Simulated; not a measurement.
# K2MnF6: orbital moments and g values

What g values does K2MnF6 have, along which axes, and how far do they hang on the level of theory?

Calculated with an electronic-structure code; DFT, PBE+U, plane-wave PAW, PAW set soft_2, collinear spin, scalar-relativistic.

**1. The structure**

Symmetry: Fm-3m, No. 225, cubic system. The conventional cell has a = 8.069 Å, b = 8.069 Å, c = 8.069 Å, α = 90.00°, β = 90.00°, γ = 90.00°. Nearest to Mn lie 6 F at 1.81 Å. Nearest to K lie 12 F at 2.86 Å. F has 1 Mn at 1.81 Å and 4 K at 2.86 Å nearest. Farther neighbours and most contacts between anions are not listed.

Coordinates:

```cif
data_structure
_symmetry_space_group_name_H-M 'P 1'
_symmetry_Int_Tables_number 1
_cell_length_a 5.7058
_cell_length_b 5.7058
_cell_length_c 5.7058
_cell_angle_alpha 60.000
_cell_angle_beta 60.000
_cell_angle_gamma 60.000
_cell_volume 131.35
loop_
_atom_site_label
_atom_site_type_symbol
_atom_site_fract_x
_atom_site_fract_y
_atom_site_fract_z
_atom_site_occupancy
Mn1 Mn 0.00000 0.00000 0.00000 1
K2 K 0.75000 0.75000 0.75000 1
K3 K 0.25000 0.25000 0.25000 1
F4 F 0.77533 0.22467 0.22467 1
F5 F 0.22467 0.77533 0.77533 1
F6 F 0.22467 0.22467 0.77533 1
F7 F 0.22467 0.77533 0.22467 1
F8 F 0.77533 0.22467 0.77533 1
F9 F 0.77533 0.77533 0.22467 1
```

The structure is a relaxed one from the Materials Project, so its cell can be off by a few per cent.

The primitive cell that is run holds one Mn ion, whose images are parallel to it.

**2. Spin density and spin-orbit coupling**

One collinear run gives the spin density, also at the nuclei; a second pass then couples the two spin channels by spin-orbit coupling for several directions of the moment, which gives orbital moments and direction energies. U = 4 eV on Mn is meant to offset the tendency of semilocal functionals to spread the spin.

Input file input.yaml:

```yaml
crystal:
  lattice:
    - [0.0, 4.0345945914, 4.0345945914]
    - [4.0345945914, 0.0, 4.0345945914]
    - [4.0345945914, 4.0345945914, 0.0]
  atoms:
    - { symbol: Mn, position: [0.0, 0.0, 0.0], spin: 3.0 }
    - { symbol: K, position: [0.75, 0.75, 0.75] }
    - { symbol: K, position: [0.25, 0.25, 0.25] }
    - { symbol: F, position: [0.775332, 0.224668, 0.224668] }
    - { symbol: F, position: [0.224668, 0.775332, 0.775332] }
    - { symbol: F, position: [0.224668, 0.224668, 0.775332] }
    - { symbol: F, position: [0.224668, 0.775332, 0.224668] }
    - { symbol: F, position: [0.775332, 0.224668, 0.775332] }
    - { symbol: F, position: [0.775332, 0.775332, 0.224668] }
magnetization:
  spin_polarized: true
kpoints:
  mp_grid: { grid: [4, 4, 4] }
scf:
  lower_state_search: "off"
  occupations: { method: fermi_dirac, width: 0.01 }
hamiltonian:
  xc: pbe
  hubbard: [{ species: Mn, l: d, u_eff: 4 }]
output:
  efg:
    contact_densities: true
    quadrupole_moments_barn: { Mn: 0.33, K: 0.0603 }
  forces: true
  eigenstates:
    nscf_kmesh: { grid: [4, 4, 4] }
    top_band: c66
    magnetocrystalline_anisotropy:
      directions:
# [... lines on directions and stored grids left out ...]
```

Launch:

```sh
> dft run input.yaml --threads 2 --pin off --max-ram 5120MiB --backend cpu --events-out ev --progress --plain --runs-dir out
```

Numbers of over 12 decimals in the logs are rounded to 6 here.

The program printed:

```text
[...]
Engine: dft, x86_64-unknown-linux-gnu
Pseudopotentials: kind: paw
Pseudopotential: Mn, paw, valence charge 15, recommended cutoff 420 eV (normal), Mn.paw
Pseudopotential: K, paw, valence charge 9, recommended cutoff 420 eV (normal), K.paw
Pseudopotential: F, paw, valence charge 7, recommended cutoff 420 eV (normal), F.paw
Functional definition: PBE
  parameter kappa = 0.804
  parameter beta = 0.066725
  exchange = pbe_x(kappa = kappa, mu = beta*pi^2/3)
  correlation = pbe_c(beta = beta)
Crystal: 9 atoms, lattice volume = 131.350 Å³
Basis set: ecut = 420 eV, 2637 PW (Γ), exchange–correlation on 80×80×80 points (8 copies of the dense FFT grid, shifted against one another)
Bands: 48, of which v1, the nominal top of the filled ones, is band 38 counted from 1 (37 counted from 0)
Symmetry: 48 space group operations
Space group: Fm-3m (ITA 225), of the structure as read, at distance tolerance 5.1e-5 Å
Magnetic group: BNS 225.116 (UNI 1618), of the structure as read, at distance tolerance 5.1e-5 Å
k-points: 8 of 64
Non-local potential: Mn, projectors of the file, l = 0: 3, l = 1: 2, l = 2: 3, l = 3: 1
Non-local potential: K, projectors of the file, l = 0: 3, l = 1: 2, l = 2: 2
Non-local potential: F, projectors of the file, l = 0: 2, l = 1: 2, l = 2: 1
PAW form: soft (Blöchl's): semilocal exchange-correlation on the pseudo side does not see the compensation charge
PAW one-centre angular grid: Mn, 590 points (default); XC on 64 Gauss nodes
PAW one-centre angular grid: K, 110 points (default); XC on 64 Gauss nodes
PAW one-centre angular grid: F, 110 points (default); XC on 64 Gauss nodes
Initial density: superposition of atomic densities (chi_scale 0.1, normalization cell, long waves kept (reshape's long-wave potential 0.01 eV rms))
Starting moments: Σ|m| = 3 μB on 1 of 9 sites
Initial wavefunctions: pseudopotential atomic-orbital guess
Functional: x = pbe(κ = 0.804, μ = 0.219515), c = pbe(β = 0.066725)
SCF iter   1: F=—  HF=-11847.739237 eV  |F-HF|=—  |Δ(HF+E_count)|=         —  Δρ=2.75e-1 (↑1.59e-1 ↓2.75e-1)  dr2=2.45e2  dr2_m=6.35e0  M=0.142 μB ∫|m|=0.914 μB  β_m=0.30  ethr=3.10e-3  ⟨swp⟩=8.6  Hψ=3351  notcnv=0  defer=1
preconditioner: auto → Kerker (q_TF=auto, 2.485 Å⁻¹)  [metal: Δε(μ)=0.020 eV  Ē_g=13.932 eV  σ=0.010 eV  W_gap=0.44  n_scr=26 (ndim 8)  ℏωp=25.7 eV  f_vac=0.041  D(μ)=16.09/eV (n_scr^D=258)]
spin=Collinear: Kerker preconditioning applied to the charge; magnetization (m = ρ↑ − ρ↓) channel mixes plain (no charge-response kernel on spin).
SCF iter   2: F=—  HF=-11834.043239 eV  |F-HF|=—  |Δ(HF+E_count)|=    1.37e1  Δρ=8.05e-2 (↑7.92e-2 ↓8.05e-2)  dr2=2.31e1  dr2_m=4.19e-1  M=3.000 μB ∫|m|=3.295 μB  β_m=0.30  ethr=3.10e-3  ⟨swp⟩=4.9  Hψ=2503  notcnv=0  defer=46
preconditioner: auto → Resta (q_TF=auto, 2.485 Å⁻¹)  ε∞=3.5  [insulator: Δε(μ)=2.370 eV  Ē_g=16.260 eV  σ=0.010 eV  W_gap=1.00  n_scr=26 (ndim 8)  ℏωp=25.7 eV  f_vac=0.027  D(μ)=0.00/eV (n_scr^D=0)  ε∞_Penn≈3.5]
spin=Collinear: Resta preconditioning applied to the charge; magnetization (m = ρ↑ − ρ↓) channel mixes plain (no charge-response kernel on spin).
SCF iter   3: F=—  HF=-11830.700895 eV  |F-HF|=—  |Δ(HF+E_count)|=    3.34e0  Δρ=5.05e-2 (↑3.80e-2 ↓5.05e-2)  dr2=7.64e0  dr2_m=2.90e-1  M=3.000 μB ∫|m|=3.383 μB  β_m=0.30  ethr=3.10e-3  ⟨swp⟩=4.0  Hψ=1760  notcnv=0  defer=66
Mixer restart at iter 3: flushing history
spin-set hold released at iteration 3 (the charge has settled, or the pull on large starting moments outlasts its swing): the magnetisation degrees of freedom join the quasi-Newton model from the next iteration; the mixer history was flushed
SCF iter   4: F=—  HF=-11829.727617 eV  |F-HF|=—  |Δ(HF+E_count)|=   9.73e-1  Δρ=2.23e-2 (↑1.84e-2 ↓2.23e-2)  dr2=1.52e0  dr2_m=2.38e-1  M=3.000 μB ∫|m|=3.467 μB  β_m=0.37  ethr=3.10e-3  ⟨swp⟩=3.2  Hψ=1669  notcnv=0  defer=68
SCF iter   5: F=—  HF=-11829.682271 eV  |F-HF|=—  |Δ(HF+E_count)|=   4.53e-2  Δρ=1.53e-2 (↑1.04e-2 ↓1.53e-2)  dr2=7.04e-1  dr2_m=7.81e-2  M=3.000 μB ∫|m|=3.438 μB  β_m=0.53  ethr=2.03e-3  ⟨swp⟩=2.4  Hψ=1328  notcnv=0  defer=73
SCF iter   6: F=—  HF=-11829.657215 eV  |F-HF|=—  |Δ(HF+E_count)|=   2.51e-2  Δρ=3.20e-3 (↑2.99e-3 ↓3.20e-3)  dr2=5.57e-2  dr2_m=1.15e-3  M=3.000 μB ∫|m|=3.403 μB  β_m=0.65  ethr=9.39e-4  ⟨swp⟩=3.4  Hψ=1425  notcnv=0  defer=73
SCF iter   7: F=—  HF=-11829.646123 eV  |F-HF|=—  |Δ(HF+E_count)|=   1.11e-2  Δρ=1.49e-3 (↑1.49e-3 ↓1.32e-3)  dr2=9.89e-3  dr2_m=8.52e-4  M=3.000 μB ∫|m|=3.378 μB  β_m=0.78  ethr=7.43e-5  ⟨swp⟩=3.5  Hψ=1427  notcnv=0  defer=70
SCF iter   8: F=—  HF=-11829.647569 eV  |F-HF|=—  |Δ(HF+E_count)|=   1.45e-3  Δρ=1.02e-3 (↑4.65e-4 ↓1.02e-3)  dr2=3.31e-3  dr2_m=1.17e-4  M=3.000 μB ∫|m|=3.365 μB  β_m=0.89  ethr=1.32e-5  ⟨swp⟩=2.8  Hψ=1115  notcnv=0  defer=70
SCF iter   9: F=—  HF=-11829.647684 eV  |F-HF|=—  |Δ(HF+E_count)|=   1.16e-4  Δρ=3.11e-4 (↑3.11e-4 ↓2.22e-4)  dr2=3.22e-4  dr2_m=2.68e-6  M=3.000 μB ∫|m|=3.356 μB  β_m=0.95  ethr=4.41e-6  ⟨swp⟩=2.2  Hψ=1075  notcnv=0  defer=70
SCF iter  10: F=—  HF=-11829.647678 eV  |F-HF|=—  |Δ(HF+E_count)|=   6.21e-6  Δρ=6.25e-5 (↑6.25e-5 ↓2.02e-5)  dr2=6.68e-6  dr2_m=1.18e-6  M=3.000 μB ∫|m|=3.356 μB  β_m=0.97  ethr=4.30e-7  ⟨swp⟩=2.0  Hψ=1027  notcnv=0  defer=70
SCF iter  11: F=—  HF=-11829.647678 eV  |F-HF|=—  |Δ(HF+E_count)|=   2.24e-7  Δρ=1.04e-5 (↑5.61e-6 ↓1.04e-5)  dr2=1.70e-7  dr2_m=3.90e-8  M=3.000 μB ∫|m|=3.355 μB  β_m=0.99  ethr=8.91e-9  ⟨swp⟩=2.2  Hψ=1101  notcnv=0  defer=70
iter 12 met the thresholds in force, and the SCF goes on: an eigenvalue changes by 0.07 meV, over its tolerance of 0.05 meV (output.eigenvalues, Limitations)
SCF iter  12: F=-11829.647679 eV  HF=-11829.647679 eV  |F-HF|=5.20e-9  |Δ(HF+E_count)|=   2.20e-7  Δρ=2.01e-6 (↑1.44e-6 ↓2.01e-6)  dr2=2.34e-9  dr2_m=2.80e-9  M=3.000 μB ∫|m|=3.355 μB  β_m=0.99  ethr=1.33e-10  ⟨swp⟩=16.1  Hψ=5418  notcnv=0
iter 13 met the thresholds in force, and the SCF goes on: an eigenvalue changes by 0.09 meV, over its tolerance of 0.06 meV (output.eigenvalues, Limitations)
SCF iter  13: F=-11829.647679 eV  HF=-11829.647679 eV  |F-HF|=8.02e-10  |Δ(HF+E_count)|=   7.37e-9  Δρ=9.46e-7 (↑9.46e-7 ↓2.35e-7)  dr2=1.23e-9  dr2_m=2.94e-10  M=3.000 μB ∫|m|=3.355 μB  β_m=1.00  ethr=3.12e-12  ⟨swp⟩=4.1  Hψ=3716  notcnv=0
Mixer restart at iter 13: flushing history
SCF iter  14: F=-11829.647679 eV  HF=-11829.647679 eV  |F-HF|=2.42e-8  |Δ(HF+E_count)|=   4.26e-9  Δρ=2.26e-6 (↑2.13e-6 ↓2.26e-6)  dr2=2.55e-8  dr2_m=5.77e-11  M=3.000 μB ∫|m|=3.355 μB  ethr=1.64e-12  ⟨swp⟩=4.0  Hψ=3622  notcnv=0
SCF 1 converged in 14 iterations: F = -11829.647679 eV  dr2 = 2.55e-8
  greatest PAW one-centre occupation: 1.000 electrons in one spin orbital (limit 2), on the Mn atom at site 0 (counted from 0), in its partial waves of l = 0
NSCF: frozen V_eff on 8 k-points
Magnetocrystalline anisotropy: 0 of 8 k-points coupled
Magnetocrystalline anisotropy: 8 of 8 k-points coupled
WARN: output.eigenstates.magnetocrystalline_anisotropy: its error can be most of it. The directions' energies differ by 1.64e-8 eV, and taking the induced magnetisation to first order in the spin–orbit coupling leaves an estimated error of 5.20e-8 eV. Compare self-consistent runs with magnetization.spin_orbit
SCF converged after 14 iterations
an eigenvalue changed by more than its tolerance at an iteration that met the thresholds in force, so the SCF went on 2 times, its first undamped step at iteration 13: the last check found none over its tolerance
Magnetization: 3.0000 μB (39.0000 up, 36.0000 down)
Absolute magnetization: 3.3765 μB (∫|ρ↑−ρ↓|, with the PAW one-centre terms)
Spin contamination: 0.0475 ħ² per cell (⟨S²⟩ above its minimum at these occupations)
Per-site moments (μB) at R_I (Å): [(2.520710, 0.747817), (0.00134978, 1.179834), (0.00134978, 1.179834), (0.00495067, 0.747817), (0.00495067, 0.747817), (0.00495067, 0.747817), (0.00495067, 0.747817), (0.00495067, 0.747817), (0.00495067, 0.747817)]
Free energy (F): -11829.647679 eV
Harris-Foulkes:  -11829.647679 eV  (|F-HF|=2.42e-8)
Internal energy: -11829.647679 eV  (E = F + TS)
E sigma→0 (E₀):  -11829.647679 eV
Fermi energy:    3.333325 eV
[...]
--- Forces (eV/Å), atoms counted from 1 ---
  atom   1  Mn    -0.00000000     0.00000000    -0.00000000
  atom   2  K      0.00000000     0.00000000     0.00000000
  atom   3  K     -0.00000000     0.00000000     0.00000000
  atom   4  F      0.38456661    -0.00000000     0.00000000
  atom   5  F     -0.38456661     0.00000000    -0.00000000
  atom   6  F     -0.00000000     0.00000000     0.38456661
  atom   7  F      0.00000000     0.38456661     0.00000000
  atom   8  F     -0.00000000    -0.38456661     0.00000000
  atom   9  F      0.00000000    -0.00000000    -0.38456661
  max |Σ_I F_I| component: 2.78e-16 eV/Å
--- PAW observables at the nuclei: V_zz in 10²¹ V/m², potentials from the cell's mean, atoms counted from 1 ---
  atom   1  Mn V_zz =    +0.000000   η = 0.0000   by run symmetry: forbidden   C_q = +0.0000 MHz
            electrostatic potential = -3020.748991 V   contact ρ = 87804.072946 e/Å³   contact ρ_s (e/Å³): all electrons -2.623082, valence +3.852640
[...]
atom   5  F  V_zz =   +12.701399   η = 0.0000   by run symmetry: allowed
            electrostatic potential = -735.509696 V   contact ρ = 3128.052291 e/Å³   contact ρ_s (e/Å³): all electrons +0.067944, valence +0.081122
  atom   6  F  V_zz =   +12.701399   η = 0.0000   by run symmetry: allowed
            electrostatic potential = -735.509696 V   contact ρ = 3128.052291 e/Å³   contact ρ_s (e/Å³): all electrons +0.067944, valence +0.081122
  atom   7  F  V_zz =   +12.701399   η = 0.0000   by run symmetry: allowed
            electrostatic potential = -735.509696 V   contact ρ = 3128.052291 e/Å³   contact ρ_s (e/Å³): all electrons +0.067944, valence +0.081122
  atom   8  F  V_zz =   +12.701399   η = 0.0000   by run symmetry: allowed
            electrostatic potential = -735.509696 V   contact ρ = 3128.052291 e/Å³   contact ρ_s (e/Å³): all electrons +0.067944, valence +0.081122
  atom   9  F  V_zz =   +12.701399   η = 0.0000   by run symmetry: allowed
            electrostatic potential = -735.509696 V   contact ρ = 3128.052291 e/Å³   contact ρ_s (e/Å³): all electrons +0.067944, valence +0.081122
--- Band table (eV; the first three rows and the last of 16) ---
[...]
Occupation matrices written to <dir>
```

Elapsed: 40 s, on 2 threads of Intel Xeon Gold 6455B (Sapphire Rapids), shared host; peak memory 0.61 GiB.

The cell carries 3.00 μB, S = 3/2 on each ion. Mn (atom 1) has 6 F at 1.81 Å round it and 2.52 μB in its sphere.

Energies and orbital moments by direction:

```
direction  energy (meV)  orbital moment (μB)  on atom 1 (μB)
  [1 0 0]        0.0000              -0.0122         -0.0189
  [0 1 0]        0.0000              -0.0122         -0.0189
  [0 0 1]        0.0000              -0.0122         -0.0189
  [1 1 0]        0.0000              -0.0122         -0.0189
  [1 0 1]        0.0000              -0.0122         -0.0189
  [0 1 1]        0.0000              -0.0122         -0.0189
  [1 1 1]        0.0000              -0.0122         -0.0189
```

With g(n) = 2.0023 + L(n)/S, L and S summed over the cell's ions (S = 3/2), fitted to a symmetric tensor and averaged over the point group, the principal values are:

g = 1.9942, isotropic.

The direction energies per ion, fitted to a tensor and divided by S(S − 1/2), give D = 0.

Isotropic hyperfine couplings from the spin density at the nuclei:

```
atom  nucleus  atoms with this value  A_iso (MHz)
   1     ⁵⁵Mn                      1       -143.1
   4      ¹⁹F                      6         14.1
   2      ³⁹K                      2          0.5
```

The ion's own value rests on core polarisation and comes out too small in this program at this level.

**3. The ladder**

No level is known beforehand to be right for these quantities, so the functional, U and numerical settings are varied. All functionals run on PAW datasets made for PBE.

Times are on 2 threads of Intel Xeon Gold 6455B (Sapphire Rapids), shared host.

```
                         run   mesh  time  moment (μB)      g₁      g₂      g₃  D (MHz)  A_iso ⁵⁵Mn (MHz)  A_iso ¹⁹F (MHz)
               PBE+U Mn 4 eV  4×4×4  40 s         3.00  1.9942  1.9942  1.9942        0            -143.1             14.1
                         PBE  4×4×4  38 s         3.00  1.9933  1.9933  1.9933        0            -139.6             15.0
                         LDA  4×4×4  12 s         3.00  1.9916  1.9916  1.9916        0            -131.3              7.3
                      r2SCAN  4×4×4  22 s         3.00  1.9951  1.9951  1.9951        0            -116.4             24.1
PBE+U Mn 4 eV, cutoff 750 eV  4×4×4  45 s         3.00  1.9942  1.9942  1.9942        0            -142.9             14.2
```

**4. A run with a fault**

One setting is now spoilt on purpose, to see whether the program objects and how far the results move.

Changes to input.yaml since step 2:

```diff
@@ -24,3 +24,3 @@
   xc: pbe
-  hubbard: [{ species: Mn, l: d, u_eff: 4 }]
+  hubbard: [{ species: Mn, l: d, u_eff: 12 }]
 output:
```

The program printed:

```text
[...]
Crystal: 9 atoms, lattice volume = 131.350 Å³
Basis set: ecut = 420 eV, 2637 PW (Γ), exchange–correlation on 80×80×80 points (8 copies of the dense FFT grid, shifted against one another)
Bands: 48, of which v1, the nominal top of the filled ones, is band 38 counted from 1 (37 counted from 0)
[... 1 set-up line as in the run before ...]
[...]
k-points: 8 of 64
[...]
Starting moments: Σ|m| = 3 μB on 1 of 9 sites
[...]
SCF iter   1: F=—  HF=-11837.115262 eV  |F-HF|=—  |Δ(HF+E_count)|=         —  Δρ=1.46e-1 (↑1.46e-1 ↓1.19e-1)  dr2=8.92e1  dr2_m=6.21e-1  M=3.005 μB ∫|m|=3.836 μB  β_m=0.30  ethr=3.10e-3  ⟨swp⟩=8.6  Hψ=3336  notcnv=0  defer=1
[...]
--- Forces (eV/Å), atoms counted from 1 ---
  atom   1  Mn    -0.00000000     0.00000000     0.00000000
  atom   2  K     -0.00000000    -0.00000000    -0.00000000
  atom   3  K     -0.00000000    -0.00000000     0.00000000
  atom   4  F      1.23174910    -0.00000000     0.00000000
  atom   5  F     -1.23174910     0.00000000     0.00000000
  atom   6  F     -0.00000000     0.00000000     1.23174910
  atom   7  F      0.00000000     1.23174910     0.00000000
  atom   8  F      0.00000000    -1.23174910     0.00000000
  atom   9  F      0.00000000     0.00000000    -1.23174910
  max |Σ_I F_I| component: 2.22e-16 eV/Å
[...]
atom   1  Mn V_zz =    -0.000000   η = 0.0000   by run symmetry: forbidden   C_q = -0.0000 MHz
[...]
atom   2  K  V_zz =    -0.000000   η = 0.0000   by run symmetry: forbidden   C_q = -0.0000 MHz
[...]
atom   3  K  V_zz =    -0.000000   η = 0.0000   by run symmetry: forbidden   C_q = -0.0000 MHz
[...]
--- Band table (eV; the first three rows and the last of 16) ---
[...]
Occupation matrices written to <dir>
[key lines of the parts left out:]
SCF converged after 13 iterations
Magnetization: 3.0000 μB (39.0000 up, 36.0000 down)
Free energy (F): -11825.102005 eV
Fermi energy:    2.787406 eV
```

It took 54 s on 2 threads; peak memory 0.58 GiB; 94 s of CPU time.

The run ends with a warning (anisotropy in doubt), and it is unsound (U far beyond the range for this shell): g averages 1.9942 against 1.9942 and A_iso on Mn (atom 1) is -150.8 MHz against -143.1. The fix: keep U in the range that such shells show, a few eV.

**5. Outcome**

```
spin                : S = 3/2 on Mn (as for Mn⁴⁺ d³), 6 F at 1.81 Å
g                   : 1.9942 (isotropic)
D                   : 0
A_iso on Mn, atom 1 : -143.1 MHz (⁵⁵Mn)
A_iso on F, atom 4  : 14.1 MHz (¹⁹F), unsettled: 7.3 to 24.1 over the runs
A_iso on K, atom 2  : 0.5 MHz (³⁹K), unsettled: 0.4 to 0.6 over the runs
```

In words: As a paramagnet of local spins, K2MnF6 has S = 3/2 on each ion and g = 1.9942 (isotropic), with D = 0 by symmetry (PBE+U Mn 4 eV); the run puts the contact coupling on Mn at -143 MHz. The shift is negative: in a shell less than half full the orbital moment opposes the spin. The mean g shift is -0.009 at U = 0 eV and -0.008 at U = 4 eV. The run with cutoff 750 eV moves g by 0.0001. Over the levels the principal g values move by up to 0.0035. The ion's own sphere gives a mean shift of -0.013 against -0.008 for the cell: the other atoms hold an orbital moment of opposite sign that cancels part of the ion's. Orbital moments are counted in the atomic spheres alone. The contact coupling of a d ion comes from core polarisation, which the runs underestimate, at times by more than half, by the functional and perhaps by the program's treatment of the core; the orbital part of the hyperfine coupling isn't included. The parallel pattern is a device, not a claim about the crystal's order. In it the couplings also hold the fields sent by neighbouring ions, which cancel in part in other patterns, so they aren't those of a dilute ion.

[Logs are printed without paths, hosts, clocks, repeated set-up lines and the standing remarks that a program may print on its own settings, such as how far it seeks lower states.]

[Hosts, paths, dates, database ids (printed as entryN), source tags and the programs' standing remarks are cut or masked in the printed files.]

[A later check with an all-electron program, on Mn²⁺ in one crystal, gave about the same coupling, so for Mn the shortfall against experiment is probably not the program's treatment of the core; other ions were not checked so.]
